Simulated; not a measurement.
Records of electronic-structure calculations.

```
How Pt (Fm-3m) expands on warming
1.0
     0.00000    1.94669    1.94669
     1.94669    0.00000    1.94669
     1.94669    1.94669    0.00000
Pt
1
Direct
  0.00000 0.00000 0.00000
# method: DFT LDA, scalar-relativistic, plane waves, PAW; PAW set soft_1
# program: unnamed code
# settings of one run: cutoff 487.2 eV, 20×20×20 k-mesh, Methfessel-Paxton occupations, smearing width 0.2 eV, search for lower states off, highest temperature 1200 K, 4×4×4 q-mesh, PAW set soft 1
# cost: 4 runs, 8.1 min in all on 8 threads of Arm Neoverse V2, shared host (the runs of this entry)
# notes: The program’s warnings: thermal expansion settings. C_P at room temperature is 104 % of the classical 3R an atom; C_V is 102 %, and the rest is expansion work. In this metal the study includes the electrons’ free energy, which adds a term that grows with temperature, so the heat capacities need not level off at 3R.
# settings of these figures: LDA, 487.2 eV, k 20×20×20, q 4×4×4
# volume expansion coefficient at 298 K: 27.04 1e-6/K
# C_P at 298 K: 26.02 J/mol-atom/K
# entropy at 298 K: 41.63 J/mol-atom/K
# isothermal bulk modulus at 298 K: 291.8 GPa
# Grüneisen parameter at 298 K: 2.777
# volume at 298 K: 14.87 Å³/atom
# principal linear expansion coefficients at 298 K: 9.014, 9.014, 9.014 1e-6/K
```

[Logs are printed without paths, hosts, clocks, repeated set-up lines and the standing remarks that a program may print on its own settings, such as how far it seeks lower states.]

[Hosts, paths, dates, database ids (printed as entryN), source tags and the programs' standing remarks are cut or masked in the printed files.]

[A step with changed settings may run another functional than the one named; its input shows which.]
